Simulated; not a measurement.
# V_C in SiC (F-43m): charge-transition levels and formation energies, part 2 of 2

Aim: at which Fermi levels does V_C in SiC (F-43m) change its charge? The model is a cell of 54 host atoms with 1 C taken out.

Place-levels on r2SCAN runs: charge-transition levels and formation energies with image-charge correction and potential alignment at the atomic sites; PAW set soft_1.

So far. Step 3 (Levels against the band edges, r2SCAN): Under r2SCAN the gap is 1.71 eV, (+2/+1) 1.17, (+1/0) 1.69, (0/−2) 2.16 (outside the gap) (with band filling) eV.

**3. Levels against the band edges, r2SCAN (continued)**

Levels between the charges placed, in eV above the valence top:

```csv
,gap (eV),(+2/+1),(+1/0),(0/−2)
r2SCAN,1.71,1.17,1.69,2.16
```

Corrections by state:

```csv
charge,moment (μB),image terms and alignment (eV),band filling (eV),ε used,"over the lowest of its charge, as the program ranks them, band filling apart (eV)"
+2,0.0,0.426,-,10.43,0.000
+1,1.0,0.019,-,10.43,0.000
0,0.0,0.000,-,-,0.000
−2,0.0,1.184,-0.644,10.43,0.000
+2,2.0,0.291,-,10.43,1.906
0,2.0,0.000,-,-,0.128
−2,2.0,1.154,-,10.43,0.181
```

The charged structures listed were also run neutral, and place-levels reads from each pair, by the potential or the spins, how wide the charge is by which they differ; that can be the carrier of either run.

```csv
charge,rms radius (Å),spread where it is widest against the cell (Å),wide from (Å),reading
+2,2.5,1.42,1.31,wide
+1,2.3,1.31,1.31,narrow
−2,2.1,1.30,1.31,narrow
```

The neutral runs of these pairs need not share the spin of the lowest neutral state, and very wide values only mean spread over the cell.

From the program's caveats on the states, each cut to its opening words:

- charge +2: it parts from the run at its places by a charge that spreads by about 1.4 Å along one vector (1.3 Å or more is wide), by its potential at epsilon 7.06, taken [...]
- charge +2: its alignment with the host at atomic sites is doubtful: the mean over the far sites moves by -0.2762 eV from their farther parts to their nearer, more than [...]
- charge +1 (1 μB): it parts from the run at its places by a charge that spreads by about 1.3 Å along one vector (1.3 Å or more is wide), by its potential at epsilon 7.06, taken [...]
- charge +1 (1 μB): its alignment with the host at atomic sites is doubtful: the mean over the far sites moves by -0.1442 eV from their farther parts to their nearer, more than [...]
- charge +1 (1 μB), +2 (2 μB), 0 (2 μB): filled levels lie above empty ones at the fixed electron count
- charge +1 (1 μB), +2 (2 μB), 0 (2 μB), −2 (2 μB): flagged: stability check not made
- charge −2, −2 (2 μB): it parts from the run that its charge is read beside by 2 carriers, of which the mean alone is read, by its potential at epsilon 7.06, taken for that of held [...]
- charge −2: a band-filling correction moves a carrier to the host's band edge, which changes its energy by -0.644 eV
- charge −2: its alignment with the host at atomic sites is doubtful: the mean over the far sites moves by +0.1242 eV from their farther parts to their nearer, more than [...]
- charge +2 (2 μB): it parts from the run at its places by a charge that spreads by about 2.1 Å along one vector (1.3 Å or more is wide), by its potential at epsilon 7.06, taken [...]
- charge +2 (2 μB): its alignment with the host at atomic sites is doubtful: the mean over the far sites moves by -0.0646 eV from their farther parts to their nearer, more than [...]
- charge +2 (2 μB): its moments are held at its close (magnetization.spin_locking), by a field of 1.091 eV a Bohr magneton, and its energy and levels are of the state that this [...]
- charge −2 (2 μB): its alignment with the host at atomic sites is doubtful: the mean over the far sites moves by +0.1377 eV from their farther parts to their nearer, more than [...]

Chemical potentials of the elements' reference phases, run alike. Formation energies (elemental references), with the Fermi level at the valence top and at the conduction bottom (gap 1.71 eV):

```csv
charge,at valence top (eV),at conduction bottom (eV),correction included (eV)
+2,2.26,5.68,0.43
+1,3.44,5.15,0.02
0,5.12,5.12,0.00
−2,9.44,6.02,0.54
```

| Fermi level (eV) | lowest formation energy (eV) |
| --- | --- |
| 0.00 | 2.26 |
| 0.16 | 2.57 |
| 0.31 | 2.89 |
| 0.47 | 3.20 |
| 0.62 | 3.51 |
| 0.78 | 3.82 |
| 0.93 | 4.13 |
| 1.09 | 4.44 |
| 1.24 | 4.68 |
| 1.40 | 4.84 |
| 1.55 | 4.99 |
| 1.71 | 5.12 |

**4. Levels against the band edges, PBEsol**

PBEsol on the same structure is run to see how far the result rests on the functional, though not on the errors that semilocal functionals share.

Input file qm2.pbesol/input.yaml:

```yaml
crystal:
  checkpoint: "../qm2.relax.run"
  host: checkpoint
total_charge: -2
basis:
  ecutwfc: 420
  xc_grid: 2
hamiltonian:
  xc: pbesol
  pseudopotentials: { kind: paw, paw: { folder: soft_1 }, xc_functional: pbe }
kpoints:
  mp_grid: { grid: [2, 2, 2], shift: [0.5, 0.5, 0.5] }
scf:
  occupations: { method: fermi_dirac, width: 0.01 }
  max_iter: 100
output:
  forces: true
  eigenvalues: true
  charged_corrections:
    epsilon: 7.06
    static_epsilon: 10.43
    defect_position: [0.416667, 0.416667, 0.416667]
  eigenstates: { localisation: true }
  populations: true
checkpoint:
  write: "../qm2.pbesol.run"
  compress: false
  write_wavefunctions: false
  write_every: 100000
```

It took 31 s on 4 threads of Intel Xeon Platinum 8175M at 2.50GHz (Skylake/Cascade Lake), shared host; peak memory 1.9 GiB.

Input file levels.pbesol.yaml:

```yaml
host:
  run: host.pbesol.run
  levels_from: { run: edges.pbesol.run }
states: [qm2.pbesol.run, qm2_M2.pbesol.run, q0.pbesol.run, q0_M2.pbesol.run, qp1_M1.pbesol.run, qp2.pbesol.run, qp2_M2.pbesol.run]
geometry_from:
  qm2.pbesol.run: qm2.relax.run
  qm2_M2.pbesol.run: qm2_M2.relax.run
  q0.pbesol.run: q0.relax.run
  q0_M2.pbesol.run: q0_M2.relax.run
  qp1_M1.pbesol.run: qp1_M1.relax.run
  qp2.pbesol.run: qp2.relax.run
  qp2_M2.pbesol.run: qp2_M2.relax.run
  host.pbesol.run: host.relax.run
chemical_potentials:
  C:
    energy: -246.668769
    dataset: "<sha256 of the dataset>"
```

Command:

```
$ dft place-levels levels.pbesol.yaml -- --threads 4 --pin off --max-ram 7536MiB
```

Numbers of over 12 decimals in the logs are rounded to 6 here.

What it wrote:

```text
(+2/+1) 0.913 eV above the valence edge, 0.331 eV under the conduction edge
(+1/0) 1.460 eV above the valence edge, in the conduction band
[...]
formation energy of charge +2: +2.001 eV with the Fermi level at the valence edge
formation energy of charge +1: +2.913 eV with the Fermi level at the valence edge
formation energy of charge 0: +4.374 eV with the Fermi level at the valence edge
formation energy of charge -2: +7.710 eV with the Fermi level at the valence edge
  edges by pbesol of host.levels_from (edges.pbesol.run), its mesh sampled to repeats of 33.89 Å (the valence edge +0.096 eV and the conduction edge -0.480 eV from those of the host's own run), gap 1.243 eV; the host is sampled to repeats of 18.48 Å
[... the lines on each state left out ...]
```

Wall time 0.84 s (4 threads).

Under PBEsol the gap is 1.24 eV, (+2/+1) 0.91, (+1/0) 1.46 (outside the gap), (0/−2) 1.67 (outside the gap) (with band filling) eV; the stage before (r2SCAN) gave a gap of 1.71 eV and levels within 0.49 eV of these.

**5. The ladder**

Levels between neighbouring charges, in eV above each run's own valence top:

```csv
,gap (eV),(+2/+1),(+1/0),(0/−2),CPU time a state at this stage (restarts are quicker than cold starts)
"r2SCAN, 2×2×2 shifted mesh",1.71,1.17,1.69,2.16,3.1 min
"PBEsol on r2SCAN structures, 2×2×2 shifted mesh",1.24,0.91,1.46,1.67,3.6 min
```

**6. Results**

| Quantity | Value |
| --- | --- |
| gap of the host | 1.71 eV (r2SCAN) |
| level (plus 2/plus 1) | 1.17 eV above the valence top |
| level (plus 1/0) | 1.69 eV above the valence top |
| level (0/minus 2) | 2.16 eV above the valence top, past the conduction bottom (2.48 eV above the valence top without the band-filling term) |
| lowest of the charges placed, just above the valence top (0.02 eV) | +2 |
| lowest of the charges placed, just below the conduction bottom (0.02 eV) | 0 |
| lowest formation energy at mid-gap of the charges run, elemental references | 3.97 eV |

**Reading.** Of the charges placed (−2, 0, +1 and +2), the lowest changes at 1.17 eV (+2/+1) and 1.69 eV (+1/0) above the valence top, in a gap of 1.71 eV. (+1/0) lies 0.02 eV from a band edge, less than the doubt on such levels. Charge −1 is missing from the list. Charges above +2 were not placed, so these runs say nothing of levels that involve them. States placed: +2 at 0 μB and 2 μB; +1 at 1 μB; 0 at 0 μB and 2 μB; −2 at 0 μB and 2 μB. Other spin states or structures, where not listed, weren't placed. The program finds carriers beyond a band edge of the host and adds a band-filling term at charge −2 (-0.64 eV); steps to such a charge show no bound level, and a defect level inside a band would be read the same way. Charge −1 was tried but is not among the states placed, since no run of it finished at this stage. The program doubts the alignment of potentials for at least one state, a sign that the cell is small. Keep in mind: r2SCAN makes the gap too small and tends to spread out bound carriers.

Comparison with the measured values:

| quantity | measured | PBEsol | r2SCAN |
| --- | --- | --- | --- |
| band gap (least gap of the host) (eV) | 2.4 | 1.24 (-1.16 eV) | 1.71 (-0.69 eV) |

Measured values from pmc:7200658 (2020).

How well it matches: For the band gap, of the levels listed nearest comes r2SCAN (-0.69 eV, a clear miss) and farthest PBEsol (-1.16 eV, a clear miss). Local and semilocal functionals usually give gaps below the measured ones. Zero-point and thermal motion shift the measured gap.

[Logs are printed without paths, hosts, clocks, repeated set-up lines and the standing remarks that a program may print on its own settings, such as how far it seeks lower states.]

[Hosts, paths, dates, database ids (printed as entryN), source tags and the programs' standing remarks are cut or masked in the printed files.]

[Where a table of states has a column of steps, it counts the stored structures, which are thinned; the runs took as many ionic steps or more.]

[A defect's name tells the site on which it was built; relaxed atoms can leave that site.]

[For some hosts the program warned that the k-mesh of the response run may be too coarse for force constants and the static dielectric constant; such warnings are not shown here.]
